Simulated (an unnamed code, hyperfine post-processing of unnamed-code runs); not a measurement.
# Fermi-contact shifts in LiFePO4, part 2 of 2

How far does Fe shift the 7Li, 31P and 17O resonances of LiFePO4 at 320 K?

DFT, PBEsol+U, plane-wave PAW, default files, collinear spin, scalar-relativistic.

So far. Step 2 (The ferromagnetic state): Spin density in the ab plane at fractional z = 0.250, with atoms of P and O and Li within 0.2 Å of it.

## Step 3: One ion reversed at a time

Above the ordering point the moments are not free: their couplings set the Weiss constant, which scales every shift. Reversing one ion measures these couplings, and shows at once how much of each shift that ion sends.

File input.yaml:

```yaml
crystal:
  lattice:
    - [4.7993150485, 0.0, 0.0]
    - [0.0, 10.414403, 0.0]
    - [-4.7975448245, 0.0, 6.2435008115]
  atoms:
    - { symbol: Fe, position: [0.0, 0.5, 0.5], spin: -3.5 }
    - { symbol: Fe, position: [0.0, 0.0, 0.0], spin: 3.5 }
    - { symbol: Fe, position: [0.5, 0.5, 0.0], spin: 3.5 }
    - { symbol: Fe, position: [0.5, 0.0, 0.5], spin: 3.5 }
    - { symbol: P, position: [0.3296037112, 0.9064516338, 0.7500039092] }
    - { symbol: P, position: [0.3296037112, 0.5935483662, 0.2500039092] }
    - { symbol: P, position: [0.6703962888, 0.4064516338, 0.7499960908] }
    - { symbol: P, position: [0.6703962888, 0.0935483662, 0.2499960908] }
    - { symbol: O, position: [0.6502424607, 0.8422268176, 0.9540321432] }
    - { symbol: O, position: [0.2421263473, 0.8422409612, 0.5459131023] }
    - { symbol: O, position: [0.6502424607, 0.6577731824, 0.4540321432] }
    - { symbol: O, position: [0.2421263473, 0.6577590388, 0.0459131023] }
    - { symbol: O, position: [0.3497575393, 0.3422268176, 0.5459678568] }
    - { symbol: O, position: [0.7578736527, 0.3422409612, 0.9540868977] }
    - { symbol: O, position: [0.7578736527, 0.1577590388, 0.4540868977] }
    - { symbol: O, position: [0.3497575393, 0.1577731824, 0.0459678568] }
    - { symbol: O, position: [0.004507819, 0.9156941749, 0.7500341078] }
    - { symbol: O, position: [0.004507819, 0.5843058251, 0.2500341078] }
    - { symbol: O, position: [0.995492181, 0.4156941749, 0.7499658922] }
    - { symbol: O, position: [0.995492181, 0.0843058251, 0.2499658922] }
    - { symbol: O, position: [0.5339022746, 0.9540138392, 0.2500044219] }
    - { symbol: O, position: [0.5339022746, 0.5459861608, 0.7500044219] }
    - { symbol: O, position: [0.4660977254, 0.4540138392, 0.2499955781] }
    - { symbol: O, position: [0.4660977254, 0.0459861608, 0.7499955781] }
    - { symbol: Li, position: [0.7526999537, 0.7890253703, 0.2500575346] }
    - { symbol: Li, position: [0.7526999537, 0.7109746297, 0.7500575346] }
    - { symbol: Li, position: [0.2473000463, 0.2890253703, 0.2499424654] }
    - { symbol: Li, position: [0.2473000463, 0.2109746297, 0.7499424654] }
magnetization:
  spin_polarized: true
kpoints:
  mp_grid: { grid: [6, 3, 4] }
scf:
  lower_state_search: "off"
  occupations: { method: fermi_dirac, width: 0.02 }
hamiltonian:
  xc: pbesol
  hubbard: [{ species: Fe, l: d, u_eff: 4 }]
output:
  efg:
    contact_densities: true
    quadrupole_moments_barn: { O: -0.02558, Li: -0.0401 }
  forces: false
```

Started as:

```console
> dft run input.yaml --threads 4 --pin off --max-ram 16384MiB --backend cpu --events-out ev --progress --plain --runs-dir out
```

Output:

```text
[a pick of lines, long numbers rounded; other set-up, energy and force rows are left out]
[...]
atom   1  Fe V_zz =   +20.664471   η = 0.1495   by run symmetry: allowed
[...]
atom   2  Fe V_zz =   +20.549149   η = 0.1949   by run symmetry: allowed
[...]
atom   3  Fe V_zz =   +20.693258   η = 0.1488   by run symmetry: allowed
[...]
atom   4  Fe V_zz =   +20.572338   η = 0.1958   by run symmetry: allowed
[...]
atom   5  P  V_zz =    +2.275410   η = 0.8547   by run symmetry: allowed
[...]
atom   6  P  V_zz =    +2.270618   η = 0.8469   by run symmetry: allowed
[...]
atom   7  P  V_zz =    +2.270618   η = 0.8469   by run symmetry: allowed
[...]
atom   8  P  V_zz =    +2.275410   η = 0.8547   by run symmetry: allowed
[...]
atom   9  O  V_zz =    +7.631889   η = 0.3256   by run symmetry: allowed   C_q = -4.7205 MHz
[...]
atom  14  O  V_zz =    +7.625211   η = 0.3338   by run symmetry: allowed   C_q = -4.7164 MHz
[...]
atom  15  O  V_zz =    +7.630144   η = 0.3266   by run symmetry: allowed   C_q = -4.7194 MHz
[...]
atom  16  O  V_zz =    +7.631889   η = 0.3256   by run symmetry: allowed   C_q = -4.7205 MHz
[...]
atom  21  O  V_zz =    +6.979122   η = 0.0158   by run symmetry: allowed   C_q = -4.3167 MHz
[...]
atom  22  O  V_zz =    +6.967719   η = 0.0040   by run symmetry: allowed   C_q = -4.3097 MHz
[...]
atom  23  O  V_zz =    +6.967719   η = 0.0040   by run symmetry: allowed   C_q = -4.3097 MHz
[...]
atom  24  O  V_zz =    +6.979122   η = 0.0158   by run symmetry: allowed   C_q = -4.3167 MHz
[...]
atom  25  Li V_zz =    +0.114215   η = 0.7663   by run symmetry: allowed   C_q = -0.1107 MHz
[...]
atom  26  Li V_zz =    +0.114479   η = 0.7627   by run symmetry: allowed   C_q = -0.1110 MHz
[...]
atom  27  Li V_zz =    +0.114479   η = 0.7627   by run symmetry: allowed   C_q = -0.1110 MHz
[...]
atom  28  Li V_zz =    +0.114215   η = 0.7663   by run symmetry: allowed   C_q = -0.1107 MHz
[...]
Occupation matrices written to <dir>
```

Run time: 3.3 min. Hardware: 4 threads of Arm Neoverse V1, shared host; peak memory 3.1 GiB; 13 min of CPU time.

The parallel state has -30550.8029 eV at zero smearing. Each flip reverses one ion with all its periodic images. It gives an energy and, by half the change of the contact field, the share of that set of ions in each shift at 320 K (ppm; atoms of one site can get unlike shares):

```
atom reversed  energy (eV)  change (meV)        Li         P                  O(1)        O(2)       O(3)
          Fe1  -30550.8152         -12.3  5.3 / 32  27 / 143  22 / 66 / 609 / 9090  16 / 13500  36 / 9650
          Fe3  -30550.8152         -12.3  5.2 / 32  27 / 145  21 / 66 / 608 / 9090  16 / 13500  36 / 9650
```

In mean-field theory Θ = ΔE (S + 1) / (6 S k_B), as a plain mean over the flips, not weighted by how often each ion occurs: Θ = -36 K. Couplings between an ion and its own images are missing, but in this cell they lie beyond the nearest magnetic neighbours. Θ = 0 is used for the shifts.

## Step 4: Other levels of theory

Spin transfer to the ligands hangs on how far the functional delocalises the open shell, so other levels show how much the fields depend on it.

Contact fields (T) with all moments parallel; times on 4 threads of Arm Neoverse V1, shared host.

```
              level  moment (μB)     time       Li       P  O(1)  O(2)  O(3)
  PBEsol +U Fe 4 eV        16.00  2.7 min   0.0177  0.0806  2.33  6.43  4.61
PBEsol (gap closed)        16.00     93 s  0.00843  -0.790  2.65  7.94  5.21
PBEsol +U Fe 5.3 eV        16.00    2 min   0.0158   0.200  2.19  5.96  4.34
```

## Step 5: Shifts at temperature

The shift is δ = B · g μB (S + 1) / (3 k_B (T − Θ)) with g = 2; at 320 K and Θ = 0 K one tesla gives 4198 ppm. The anisotropy is a sum over point dipoles on the Fe ions, scaled alike; on atoms bound to Fe, spin in their own p shell adds an anisotropy that this leaves out.

```
site  nucleus  δ_iso (ppm)  with the calculated Θ  reduced anisotropy (ppm)  asymmetry
  Li      7Li           74                     67                       996       0.27
   P      31P          338                    304                      1580       0.71
O(1)      17O         9780                   8800                      2810       0.02
O(2)      17O        27000                  24300                     -2900       0.08
O(3)      17O        19400                  17400                     -3410       0.10
```

The reduced anisotropy is δ_zz − δ_iso, with zz the principal value farthest from δ_iso. The Weiss constant adds its own doubt: exchange couplings from semilocal functionals with a U can miss even their sign, and a Θ lower by 100 K would lower every shift by 24 %.

7Li MAS at 4.7 T (77.8 MHz), 60 kHz, 320 K; contact and dipolar shift alone, no orbital or quadrupolar part; lines under 1.5 % of the strongest are left out. Lines of the NMR spectrum (strongest = 100):

```
position (ppm)      label  intensity
        -697.1      Li -1         14
          74.3  Li centre        100
         845.8      Li +1         10
        1617.2      Li +2        3.0
```

31P MAS at 4.7 T (81.1 MHz), 60 kHz, 320 K; contact and dipolar shift alone, no orbital or quadrupolar part; lines under 1.5 % of the strongest are left out. Lines of the NMR spectrum (strongest = 100):

```
position (ppm)     label  intensity
       -1881.6      P -3        1.7
       -1141.6      P -2        9.5
        -401.6      P -1         51
         338.4  P centre        100
        1078.4      P +1         39
        1818.4      P +2         14
        2558.4      P +3        2.5
```

## Step 6: Results

```json
{"spin of Fe": "2.00", "Weiss constant, mean field (rough, not used)": "-36 K", "7Li contact shift at 320 K, Θ = 0 K": "74 ppm", "31P contact shift at 320 K, Θ = 0 K": "338 ppm", "17O contact shift at 320 K, Θ = 0 K": "9780, 27000, 19400 ppm"}
```

**Reading.** At 320 K the Fe moments shift 7Li on Li by 74 ppm, 31P on P by 338 ppm, 17O on O(1) by 9780 ppm, 17O on O(2) by 27000 ppm and 17O on O(3) by 19400 ppm, scaled with a pure Curie law. No measured Weiss constant is at hand, and the one from single flips is too rough to scale with, so the shifts are given for a pure Curie law; each 30 K of Θ would move them by about 9 %. The calculated Θ of -36 K would multiply them by 0.90. Over the levels shown that keep the moment and carry no mark, the field at Li runs from 0.0158 T (PBEsol +U Fe 5.3 eV) to 0.0177 T (PBEsol +U Fe 4 eV). 1 further run of this session (trial settings, or flips that did not finish) is not shown. All this holds only well above the ordering temperature and the strongest exchange, neither of which is computed. The orbital (chemical) shift and the pseudocontact shift from g anisotropy are not included. The moment is taken as spin only; Fe in this state can carry an orbital part, which raises the real effective moment. For anions bound to the magnetic ion the point-dipole anisotropy lacks the spin in their own p orbitals, and their lines are broad and relax fast. The dipole sum is for a spherical crystallite; bulk susceptibility, which broadens real lines, and quadrupolar couplings are left out.

[Logs are printed without paths, hosts, clocks, repeated set-up lines and the standing remarks that a program may print on its own settings, such as how far it seeks lower states.]

[Hosts, paths, dates, database ids (printed as entryN), source tags and the programs' standing remarks are cut or masked in the printed files.]
